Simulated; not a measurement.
# V_Li (+1) in a 64-atom cell of LiLaO2 (P2_1/c), part 2 of 2

Wanted: the geometry of V_Li at charge +1 in LiLaO2 (P2_1/c), and the states that it brings. We take a cell of 64 host atoms with 1 Li taken out.

Plane-wave PAW DFT, PBEsol; relaxation and single points of a defect supercell at fixed charge in a uniform background.

So far. Step 2 (Relaxation, PBEsol): After 100 cycles the residual stands at 0.010, against 0.0048 at cycle 51 and a least value of 0.0048. The cap of 100 cycles in the input ended the loop.

**4. Single point**

Level of this step: plane-wave PAW DFT, PBEsol; single point of a charged defect supercell on the structure relaxed with PBEsol.

The relaxed structure is kept and the sampling changed to a 2×2×2 shifted mesh. This run also reports how far each state near the gap is spread.

The sampling is now a 2×2×2 shifted mesh.

qp1.point/input.yaml reads:

```yaml
crystal:
  checkpoint: "../qp1.relax_smeared.run"
  host: checkpoint
total_charge: 1
basis:
  ecutwfc: 420
  xc_grid: 2
hamiltonian:
  xc: pbesol
kpoints:
  mp_grid: { grid: [2, 2, 2], shift: [0.5, 0.5, 0.5] }
scf:
  occupations: { method: fermi_dirac, width: 0.01 }
  max_iter: 100
output:
  forces: true
  eigenvalues: true
  charged_corrections:
    epsilon: [4.5, 4.58, 4.51]
    static_epsilon: [[20.94, 0.0, 1.74], [0.0, 19.87, 0.0], [1.74, 0.0, 23.55]]
    defect_position: [0.664295, 0.67611, 0.652774]
  eigenstates: { localisation: true }
  populations: true
  band_densities: [{ bands: [v1, v1] }, { bands: [c1, c1] }]
  write_density: true
  write_potential: true
  volumetric_format: npy
checkpoint:
  read: "../qp1.relax_smeared.run"
  write: "../qp1.point.run"
  compress: false
  write_wavefunctions: false
  write_every: 100000
```

Started as:

```console
> dft run input.yaml --threads 4 --pin off --max-ram 7536MiB --backend cpu --events-out ev --progress --plain --runs-dir out
```

Numbers of over 12 decimals in the logs are rounded to 6 here.

The log of the run:

```text
[...]
crystal.checkpoint: the structure is that of <dir>, a `relax` run, at its step 8: its result, under pbesol at a charge of 1 e; 63 atoms read, 0 with a starting moment; crystal.structure_sha256 for this input is
La: projections on atomic orbitals take those of the free atom [Kr 4d10] 4f0 5s2 5p6 5d1 6s2, of charge +0.00 (hamiltonian.pseudopotentials.projection_atoms); the dataset's partial waves leave at most 1.9e-5 of an orbital's norm unspanned inside its sphere
[...]
Crystal: 63 atoms, lattice volume = 819.245 Å³
Basis set: ecut = 420 eV, 16015 PW (Γ), exchange–correlation on 150×128×150 points (8 copies of the dense FFT grid, shifted against one another)
Bands: 269, of which v1, the nominal top of the filled ones, is band 206 counted from 1 (205 counted from 0)
Symmetry: 1 space group operations
[...]
k-points: 4 of 8 (time reversal used)
[...]
Stability of the state it starts from, as read at its close in the unpolarized treatment: not read negative (Ritz values of 1 − χ₀K, real part plus size of imaginary part, from 1.0 to 1.1, by its mixing steps under no symmetry)
[...]
iter 1 solved again at ethr=1.94e-5 eV; its pass at ethr=3.10e-3 eV (dr2=7.99e-2 eV) is discarded
[...]
SCF iter   9: F=-119678.455701 eV  HF=-119678.455701 eV  |F-HF|=5.03e-8  |Δ(HF+E_count)|=   6.74e-8  Δρ=2.36e-6  dr2=7.81e-8  ethr=2.43e-11  ⟨swp⟩=17.2  Hψ=8674  notcnv=0
SCF 1 converged in 9 iterations: F = -119678.455701 eV  dr2 = 7.81e-8
[...]
SCF converged after 9 iterations
Free energy (F): -119678.455701 eV
[...]
Internal energy: -119678.442297 eV  (E = F + TS)
E sigma→0 (E₀):  -119678.448999 eV
Entropy (-TS):   -0.013404 eV (-0.213 meV/atom)
Fermi energy:    8.384931 eV
[...]
--- Forces (eV/Å), atoms counted from 1 ---
  atom   1  Li     0.00858083     0.00556953     0.01541190
  atom   2  Li     0.00954563    -0.00093529    -0.00503509
  [... 16 atoms left out ...]
  atom  19  La    -0.02167237    -0.00432682     0.00799094
  [... 6 atoms left out ...]
  atom  26  La     0.00105191    -0.03147539    -0.01035376
  atom  27  La     0.02945770    -0.00107722     0.02904726
  [... 3 atoms left out ...]
  atom  31  La    -0.06018469    -0.00250308    -0.03608259
  [... 7 atoms left out ...]
  atom  39  O     -0.02190874    -0.01908694     0.01437135
  [... 3 atoms left out ...]
  atom  43  O      0.00964310     0.02529304    -0.00384128
  [... 7 atoms left out ...]
  atom  51  O      0.04459605    -0.03388445    -0.00757595
  [... 3 atoms left out ...]
  atom  55  O      0.02629872    -0.00524505     0.01092341
  atom  56  O     -0.00306728     0.00400437    -0.00673961
  [... 7 atoms left out ...]
  max |Σ_I F_I| component: 5.64e-5 eV/Å
--- Charged-cell corrections in eV (Makov–Payne, q = +1.000 e, ε = [4.500, 4.580, 4.510] of the electrons, [[20.940, 0.000, 1.740], [0.000, 19.870, 0.000], [1.740, 0.000, 23.550]] with the ions) ---
[...]
F Makov-Payne    = n/a  (the rows are of the electrons' constant alone; dft place-levels tells what screens the charge)
[...]
--- Band table (eV) ---
[...]
[... further k-points left out ...]
--- Löwdin populations: 63 sites ---
  site symbol       q [e]
     0     Li      2.2534
     1     Li      2.2548
  [... 16 atoms left out ...]
    18     La     10.2130
  [... 6 atoms left out ...]
    25     La     10.1940
    26     La     10.1532
  [... 3 atoms left out ...]
    30     La     10.1030
  [... 7 atoms left out ...]
    38      O      6.5008
  [... 3 atoms left out ...]
    42      O      6.5644
  [... 7 atoms left out ...]
    50      O      6.5944
  [... 3 atoms left out ...]
    54      O      6.6222
    55      O      6.6903
  [... 7 atoms left out ...]
  spilling = 0.004208 (of n_electrons = 412.000000)
--- Band densities, each state counted as filled ---
  window                                       electrons  max residual (eV)  cut levels
  bands: [v1, v1]                               2.000000             1.3e-9           0
  bands: [c1, c1]                               2.000000             2.5e-5           0
```

It took 95 s on 4 threads of Arm Neoverse V1, shared host; peak memory 4.1 GiB; 6.1 min of CPU time.

Under PBEsol at a 2×2×2 shifted mesh the largest force component on this structure is 0.08 eV/Å.

From eigenstates.tsv, first k-point; energies on the run's zero. The participation number counts the atoms that a state is spread over, of 63; bands count from 0.

```
spin  band  energy (eV)  occupation  participation  largest share on  share
both   200        8.179        2.00           26.7               O58   0.10
both   201        8.217        2.00           36.0               O60   0.05
both   202        8.244        2.00           31.4               O63   0.08
both   203        8.255        2.00           31.4               O51   0.08
both   204        8.283        2.00           26.6               O43   0.10
both   205        8.383        1.12           32.1               O58   0.05
both   206        8.417        0.07           28.9               O51   0.06
both   207       12.627        0.00           37.4              La24   0.06
both   208       12.669        0.00           40.1              La20   0.05
both   209       12.684        0.00           37.3              La27   0.06
both   210       12.742        0.00           39.3              La26   0.05
```

Valence electrons by atom (Löwdin), nearest atoms first, with the excess over far atoms of the same element, which can also hold differences between inequivalent host sites (the log counts sites from 0):

```csv
atom,distance from the centre (Å),electrons,excess
O51,2.11,6.594,-0.086
O55,2.19,6.622,-0.058
O43,2.24,6.564,-0.116
O39,2.30,6.501,-0.179
La31,2.51,10.103,-0.117
La27,2.81,10.153,-0.067
O56,2.96,6.690,0.010
La26,3.09,10.194,-0.026
```

Valence density in the bc plane at fractional x = 0.664, through the centre, with atoms of Li and La and O within 0.45 Å of it. It is the smooth field of the valence electrons, not physical close to the nuclei.

Ten steps, logarithmic in the rise over the least value, from '_' (0.0 e/Å³) to '@' (5.0 e/Å³), each cell a mean:
```
++++++====++++==------::::....____..--======--::::--++
####**==------::::::--------::......--++****++====**##
####**==::......::--++****==::....::++##%%%%**==**####
####++--........--**%%@@%%++--..::--**%%%%##++++**####
**++==--::....::==##@@@@##==::..::--++++++==--==**####
====++++==--::::==**##**==::......::::::::....::======
++##%%%%**--::--======--::..__________________....::--
##@@@@%%++--==++****++--......__________________..::==
**%%##**==++**######**==::::....__________........::==
======--==**########++==----::..______..::----::------
::::..::==**######**==------::......::==++++======----
......::==++****++--::::------------==**##**++==----::
..____..::--====--::::--++******++==++****++==--::::..
::......::==++++==----++########**========--::::::----
--::..::==**####++==++##########**--::::....::==++**++
==::::--++%%%%##++==++########**==::......::==**%%%%**
--::::--++****++----==******++==--::::....::++##%%%%++
......::--==--::....::------==++**++--::::--==****++--
........--++==..........::==**%%%%##==--::--======::..
......--%%@@##::........--++%%@@@@##==--++****++==::..
::::::**@@@@**::::....::--++####**====++########++--::
----::--++==--==----::----======----++########**++----
--::::::--==****++==--==----::....--++########++------
----::--==**##**++====----::..__..::==******==--::::--
```
Columns run along b (9.6 Å), rows up along c (11.0 Å). Atoms in or near the plane, at fractional coordinates: Li at (0.18, 0.16), La at (0.25, 0.56), La at (0.75, 0.07), La at (0.00, 0.89), La at (0.51, 0.40), O at (0.05, 0.66), O at (0.55, 0.17), O at (0.72, 0.84), O at (0.43, 0.85), O at (0.94, 0.35).

Electrostatic potential energy in the bc plane at fractional x = 0.664, through the centre, with atoms of Li and La and O within 0.45 Å of it. With pseudopotentials it is smooth inside the atoms' cores, unlike the true potential.

Ten even steps from '0' (-34 eV) to '9' (14 eV), each cell a mean:
```
556899899888899999888899986
003799999999999999987799741
203799999997899999952388402
015899999831499999843687201
368999999612699999989997411
888899999878999999999998767
952389988889999999999999989
610388754568999999999999999
755886300047999999999999999
999973000058999999999999888
999873000479999999999998788
999875445789987789987888788
999988888998643368988998889
999999999985100047999999999
999997458862042058999999889
999984359861000379999997437
999997799874335799999995248
999999999988788889999998899
999987789999997326999888899
999742489999994127986445789
998623689999986579851002689
999767999988889998610002789
999999889887889998510015899
888998689877889998643468999
```
Columns run along b (9.6 Å; values clipped at the 3rd and 97th percentile), rows up along c (11.0 Å). Atoms in or near the plane, at fractional coordinates: Li at (0.18, 0.16), La at (0.25, 0.56), La at (0.75, 0.07), La at (0.00, 0.89), La at (0.51, 0.40), O at (0.05, 0.66), O at (0.55, 0.17), O at (0.72, 0.84), O at (0.43, 0.85), O at (0.94, 0.35).

From the caveats of place-levels on the PBEsol run of this state at a 2×2×2 shifted mesh, each cut to its opening words:

- charge +1: it parts from the run at its places by a charge that spreads by about 3.5 Å along one vector (1.3 Å or more is wide), by its potential at epsilon [4.5, 4.58, [...]
- charge +1: a band-filling correction moves a carrier to the host's band edge, which changes its energy by -0.165 eV
- charge +1: its displacements don't fall off away from the defect: farther atoms stand 0.046 Å off the host's places

**5. Outcome**

| Property | Result |
| --- | --- |
| charge | +1 |
| total moment | none, the run has no spin polarisation |
| energy gained in the first finished relaxation of this state as set up | 1.32 eV, from the randomly displaced start |
| largest displacement from the ideal sites | 0.52 Å |
| atoms nearest to the centre | O 2.11, O 2.19, O 2.24, O 2.30, La 2.51, La 2.81 Å |
| states at the filling edge | filled in part |

In words: At charge +1 the cell relaxes by 1.32 eV from its start (a figure that depends in part on that start) in its first finished relaxation; after the last one (PBEsol) atoms stand up to 0.52 Å from the ideal sites. place-levels (PBEsol) holds charge +1 at 0 μB (lowest) and 2 μB (0.02 eV over the lowest), and puts (+1/0) at 0.00 eV (with band filling) above the valence top, with a gap of 3.74 eV. The energy fell by 1.318 eV from the randomly displaced start; against the sites as typed, Li7 ends farthest off, by 0.52 Å, once the mean shift is taken out. Against a neutral run at the same places, place-levels reads the difference in charge as wide (3.53 Å where it is widest against the cell, wide from 1.27 Å); the carrier so read can be that of either run. Under PBEsol at a 2×2×2 shifted mesh, some levels at the filling edge are filled in part, under a smearing of 0.01 eV. Under PBEsol at a 2×2×2 shifted mesh, the place-levels run that reads this state adds a band-filling term of -0.16 eV, which it does where it finds carriers beyond a band edge of the host. Fixed occupations did not converge here, and a width of 0.01 eV did. Limits: PBEsol makes the gap too small and tends to spread out bound carriers; spin–orbit coupling, which can matter with heavy atoms, is left out.

[Logs are printed without paths, hosts, clocks, repeated set-up lines and the standing remarks that a program may print on its own settings, such as how far it seeks lower states.]

[Hosts, paths, dates, database ids (printed as entryN), source tags and the programs' standing remarks are cut or masked in the printed files.]

[A defect's name tells the site on which it was built; relaxed atoms can leave that site.]

[For some hosts the program warned that the k-mesh of the response run may be too coarse for force constants and the static dielectric constant; such warnings are not shown here.]
